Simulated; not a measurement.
# The hydrogen interstitial H_i (4-fold void) in YPO4 (I4_1/amd) at charge +1, part 2 of 2

One charge state (+1) of a hydrogen interstitial in YPO4 (I4_1/amd), run in a cell of 192 host atoms with 1 H put in.

Plane-wave PAW DFT, LDA; relaxation and single points of a defect supercell at fixed charge in a uniform background.

So far. Step 2 (Relaxation, LDA): Among the atoms that came to bonding distance: O181–H193 1.04 Å (from 1.92).

## 3. Levels and charges at this geometry

Level of this step: plane-wave PAW DFT, LDA; single point of a charged defect supercell on the structure relaxed with LDA.

This run also reports how far each state near the gap is spread.

The input, qp1.point/input.yaml:

```yaml
crystal:
  checkpoint: "../qp1.relax_smeared.run"
  host: checkpoint
total_charge: 1
basis:
  ecutwfc: 420
  xc_grid: 2
hamiltonian:
  xc: lda
kpoints:
  mp_grid: { grid: [1, 1, 1] }
scf:
  occupations: { method: fermi_dirac, width: 0.01 }
  max_iter: 100
output:
  forces: true
  eigenvalues: true
  charged_corrections:
    epsilon: [3.21, 3.21, 3.63]
    static_epsilon: [8.66, 8.66, 9.87]
    defect_position: [0.598259, 0.375, 0.5625]
  eigenstates: { localisation: true }
  populations: true
  band_densities: [{ bands: [v1, v1] }, { bands: [c1, c1] }]
  write_density: true
  write_potential: true
  volumetric_format: npy
  elf: true
checkpoint:
  write: "../qp1.point.run"
  compress: false
  write_wavefunctions: false
  write_every: 100000
```

Started as:

```
$ dft run input.yaml --threads 4 --pin off --max-ram 15073MiB --backend cpu --events-out ev --progress --plain --runs-dir out
```

Numbers of over 12 decimals in the logs are rounded to 6 here.

Output:

```text
[...]
crystal.checkpoint: the structure is that of <dir>, a `relax` run, at its step 18: its result, under lda at a charge of 1 e; 193 atoms read, 0 with a starting moment; no density is read with it (checkpoint.read); crystal.structure_sha256 for this input is
[...]
Crystal: 193 atoms, lattice volume = 2213.004 Å³
Basis set: ecut = 420 eV, 43207 PW (Γ), exchange–correlation on 192×192×160 points (8 copies of the dense FFT grid, shifted against one another)
Bands: 833, of which v1, the nominal top of the filled ones, is band 640 counted from 1 (639 counted from 0)
Symmetry: 1 space group operations
[...]
k-points: 1
[...]
SCF iter   1: F=—  HF=-214470.261610 eV  |F-HF|=—  |Δ(HF+E_count)|=         —  Δρ=1.43e-2  dr2=3.84e0  ethr=1.77e-3  ⟨swp⟩=7.0  Hψ=4101  notcnv=0  defer=37
[...]
SCF iter   9: F=-214469.185926 eV  HF=-214469.185926 eV  |F-HF|=1.11e-9  |Δ(HF+E_count)|=   5.34e-8  Δρ=1.08e-6  dr2=2.29e-8  ethr=7.81e-12  ⟨swp⟩=23.0  Hψ=8383  notcnv=0
SCF 1 converged in 9 iterations: F = -214469.185926 eV  dr2 = 2.29e-8
[...]
SCF converged after 9 iterations
Free energy (F): -214469.185926 eV
[...]
Internal energy: -214469.185926 eV  (E = F + TS)
E sigma→0 (E₀):  -214469.185926 eV
Fermi energy:    9.822083 eV
[...]
--- Forces (eV/Å), atoms counted from 1 ---
  atom   1  Y     -0.00009462     0.00039900     0.00051619
  atom   2  Y      0.00077400     0.00033551     0.00063302
  [... 109 atoms left out ...]
  atom 112  O      0.00021807     0.00067571    -0.00170209
  [... 2 atoms left out ...]
  atom 115  O      0.00036135     0.00048729     0.00006959
  [... 7 atoms left out ...]
  atom 123  Y     -0.00131236     0.00067770    -0.00014000
  [... 4 atoms left out ...]
  atom 128  P     -0.00272158     0.00144032     0.00288471
  atom 129  O      0.00117086     0.00052287     0.00016771
  [... 7 atoms left out ...]
  atom 137  O      0.00073469     0.00104652    -0.00157452
  [... 31 atoms left out ...]
  atom 169  Y     -0.00213839     0.00009740     0.00124726
  [... 4 atoms left out ...]
  atom 174  P      0.00789484     0.00622090     0.00508553
  [... 6 atoms left out ...]
  atom 181  O     -0.00503420    -0.00950848     0.00036668
  [... 11 atoms left out ...]
  atom 193  H     -0.00237356     0.00275722    -0.00309772
  max |Σ_I F_I| component: 6.71e-6 eV/Å
[...]
F Makov-Payne    = n/a  (the rows are of the electrons' constant alone; dft place-levels tells what screens the charge)
[...]
--- Band table (eV) ---
[...]
--- Löwdin populations: 193 sites ---
  site symbol       q [e]
     0      Y      9.8571
     1      Y      9.8566
  [... 109 atoms left out ...]
   111      O      6.7160
  [... 2 atoms left out ...]
   114      O      6.7192
  [... 7 atoms left out ...]
   122      Y      9.8663
  [... 4 atoms left out ...]
   127      P      2.8583
   128      O      6.7197
  [... 7 atoms left out ...]
   136      O      6.7220
  [... 31 atoms left out ...]
   168      Y      9.8627
  [... 4 atoms left out ...]
   173      P      2.8474
  [... 6 atoms left out ...]
   180      O      6.6306
  [... 11 atoms left out ...]
   192      H      0.6140
  spilling = 0.011099 (of n_electrons = 1280.000000)
--- Band densities, each state counted as filled ---
  window                                       electrons  max residual (eV)  cut levels
  bands: [v1, v1]                               2.000000             1.3e-9           0
  bands: [c1, c1]                               2.000000             4.6e-4           0
```

Elapsed: 2.2 min, on 4 threads of Arm Neoverse V1, shared host; peak memory 4.2 GiB; 8.4 min of CPU time.

The column dr2 measures how far the density is from self-consistency, as an energy; F and HF (Harris–Foulkes) agree once it is small.

From eigenstates.tsv, first k-point; energies on the run's zero. The participation number counts the atoms that a state is spread over, of 193; bands count from 0.

```tsv
spin	band	energy (eV)	occupation	participation	largest share on	share
both	634	6.721	2.00	43.0	O36	0.05
both	635	6.752	2.00	38.8	O65	0.04
both	636	6.756	2.00	49.1	O15	0.04
both	637	6.760	2.00	46.1	O70	0.04
both	638	6.764	2.00	45.8	O12	0.04
both	639	6.853	2.00	114.8	O20	0.01
both	640	12.791	0.00	12.8	Y169	0.20
both	641	12.857	0.00	26.1	Y122	0.14
both	642	12.887	0.00	37.9	Y148	0.09
both	643	12.944	0.00	23.8	Y123	0.17
both	644	12.971	0.00	51.6	Y172	0.08
```

Under LDA at the zone centre alone, the highest filled state is spread over 115 of 193 atoms, and the lowest empty one, 5.94 eV above it, is spread over 13 of 193 atoms.

Löwdin populations of the atoms near the centre, and their excess over far atoms of the same element, which can also hold differences between inequivalent host sites (the log counts sites from 0):

```tsv
atom	distance from the centre (Å)	electrons	excess
H193	0.81	0.614	-
O181	1.56	6.631	-0.078
O137	1.65	6.722	0.013
O115	1.91	6.719	0.011
O129	1.92	6.720	0.011
Y123	2.32	9.866	0.009
Y169	2.38	9.863	0.005
P128	2.79	2.858	0.013
```

Smooth density of the highest filled band in the ab plane at fractional z = 0.563, through the centre, with atoms of O and H within 0.45 Å of it.

Ten steps, logarithmic in the rise over the least value, from '0' (0.00 × 1e-2 Å⁻³) to '9' (2.08 × 1e-2 Å⁻³), each cell a mean:
```
00014897401589620000000378620158852000
00002565201355310000000144310134430000
01000121000111100000110001100001100010
00001232100122100000100011100011100010
00013676301467520000000256420135631000
00003897200489620000000267510147851000
00003797401588510000000257520157730000
00002454201355310000000123310134420000
00000111000111000000000000000001000010
00000121000111100000010000000000000010
00002565201355310000000000000013200000
00002685200377300000000000000014310000
00002686200477410000000000000013410000
00001344200233200000000000000011100000
00000111000011000000000001000000000010
00000122100122100000000011100000000010
00002575301466410000000024300123320000
00002686200377400000000024200025620000
00003797301488510000000022100136630000
00002454200344310000000000000023310010
00000111000011000000010000000000000010
00001232100122100000000011100012210010
00003676301577410000000245420146631000
00002797301488410000000157520147730000
```
Columns run along a (13.6 Å), rows up along b (13.6 Å). Atoms in or near the plane, at fractional coordinates: O at (0.34, 0.00), O at (0.16, 0.00), O at (0.16, 0.25), O at (0.34, 0.25), O at (0.34, 0.50), O at (0.16, 0.50), O at (0.16, 0.75), O at (0.34, 0.75), O at (0.84, 0.00), O at (0.66, 0.00), O at (0.66, 0.27), O at (0.84, 0.25), O at (0.84, 0.50), O at (0.66, 0.47) and more.

Smooth density of the lowest empty band in the ab plane at fractional z = 0.563, through the centre, with atoms of O and H within 0.45 Å of it.

Ten steps, logarithmic in the rise over the least value, from '0' (0.00 × 1e-2 Å⁻³) to '9' (4.49 × 1e-2 Å⁻³), each cell a mean:
```
00000110011111012331231045410001100000
00000000011100012321332101100000000000
00000000000000001100122100000000000000
00000000000000000000000001111100000000
00000000000010000100000012322100100000
00000110000122000000000024422136520000
00000120011000001210222100000136520000
00000000111100012211344432100000000000
00000000112100134312566665432210000000
00000000234320356634788876655421000000
00000110356652368876999876666531000000
00000241144455345775776556533313111000
00000110123577347647864478741123111221
00000000123442367745764357520000011221
00000000001001356531321589742000011110
00000000000001233321012355432000011110
01000000000000000000111157620000112210
00000000000002100133100268721101432110
00000000000001000033100012244410210000
00000000000000001000000112344310000000
00000000000000122210000012233210000000
00000000000000123320010001222100000000
00000000000110023431231013332101200000
00000010000122001211210024221014410000
```
Columns run along a (13.6 Å), rows up along b (13.6 Å). Atoms in or near the plane, at fractional coordinates: O at (0.34, 0.00), O at (0.16, 0.00), O at (0.16, 0.25), O at (0.34, 0.25), O at (0.34, 0.50), O at (0.16, 0.50), O at (0.16, 0.75), O at (0.34, 0.75), O at (0.84, 0.00), O at (0.66, 0.00), O at (0.66, 0.27), O at (0.84, 0.25), O at (0.84, 0.50), O at (0.66, 0.47) and more.

ELF in the ab plane at fractional z = 0.563, through the centre, with atoms of O and H within 0.45 Å of it. It is the smooth field of the valence electrons, not physical close to the nuclei.

Ten even steps from '0' (0.01) to '9' (0.84), each cell a mean:
```
75128989745889960367513998984688995137
11004665312466520011100477532246651001
00000000000000000000000000000000000000
00000221000112100000000122100001110000
32016887523688730133201688752367873013
87239968846977961488723997884697896148
75128988745988960377512898974688896137
11004665312467620011100466531246762001
00000000000000000000000000000000000000
00000121000112100000000000000011210000
32016887523688830133100132112468983012
87239978846978961588611798763697796147
75128988745889951466413985884588895136
11004665312466510011001799852245641001
00000000000000000000000499510000000000
00000221000012100000000245420001110000
32016887533688830133202898873367873012
87239968846977971588623996884697796148
75128988745888961477511688763688896136
11003665312466520011100122211246762001
00000000000000000000000000000000000000
00000221000112100000000012100011210000
32016887523688830123201588742368883012
97239968846977971488723997884697796148
```
Columns run along a (13.6 Å), rows up along b (13.6 Å). Atoms in or near the plane, at fractional coordinates: O at (0.34, 0.00), O at (0.16, 0.00), O at (0.16, 0.25), O at (0.34, 0.25), O at (0.34, 0.50), O at (0.16, 0.50), O at (0.16, 0.75), O at (0.34, 0.75), O at (0.84, 0.00), O at (0.66, 0.00), O at (0.66, 0.27), O at (0.84, 0.25), O at (0.84, 0.50), O at (0.66, 0.47) and more.

From the caveats of place-levels on the LDA run of this state at the zone centre alone, each cut to its opening words:

- charge +1: it parts from the run at its places by a charge that spreads by about 3.9 Å along one vector (2.4 Å or more is wide), by its potential at epsilon [3.21, 3.21, [...]
- charge +1: its only k-point is the zone centre, where a defect's energies can be off by tenths of an eV or more
- charge +1: its displacements don't fall off away from the defect: farther atoms stand 0.011 Å off the host's places

## 4. What came out

```yaml
charge: +1
total_moment: none, the run has no spin polarisation
energy_gained_in_the_first_finished_relaxation_of_this_state_as_set_up: 9.95 eV, from the start as set up
largest_displacement_from_the_places_given_at_the_start: 0.81 Å
neighbours_of_h193: O 1.04, O 1.64, P 2.15, O 2.35, O 2.35, P 2.44, O 2.50 Å
highest_filled_state_at_the_first_k_point: spread over 115 of 193 atoms
lowest_empty_state_at_the_first_k_point: 5.94 eV above it, spread over 13 of 193 atoms
```

At charge +1 the cell relaxes by 9.95 eV from its start (a figure that depends in part on that start) in its first finished relaxation; after the last one (LDA) atoms stand up to 0.81 Å from the places given at the start; at the first k-point the highest filled state is spread over 115 of 193 atoms and the lowest empty one lies 5.94 eV above it. place-levels (LDA) holds charge +1 at 0 μB. The energy fell by 9.946 eV from the randomly displaced start; against the sites as typed, H193 ends farthest off, by 0.81 Å. H193 ends 0.81 Å from where it was put, so the defect's name tells the start alone. Against a neutral run at the same places, place-levels reads the difference in charge as wide (3.90 Å where it is widest against the cell, wide from 2.36 Å); the carrier so read can be that of either run. Limits: sampling at the zone centre alone can move energies of charged and open-shell states by tenths of an eV or more in cells of this size; LDA makes the gap too small and tends to spread out bound carriers.

[Logs are printed without paths, hosts, clocks, repeated set-up lines and the standing remarks that a program may print on its own settings, such as how far it seeks lower states.]

[Hosts, paths, dates, database ids (printed as entryN), source tags and the programs' standing remarks are cut or masked in the printed files.]

[A defect's name tells the site on which it was built; relaxed atoms can leave that site.]

[For some hosts the program warned that the k-mesh of the response run may be too coarse for force constants and the static dielectric constant; such warnings are not shown here.]
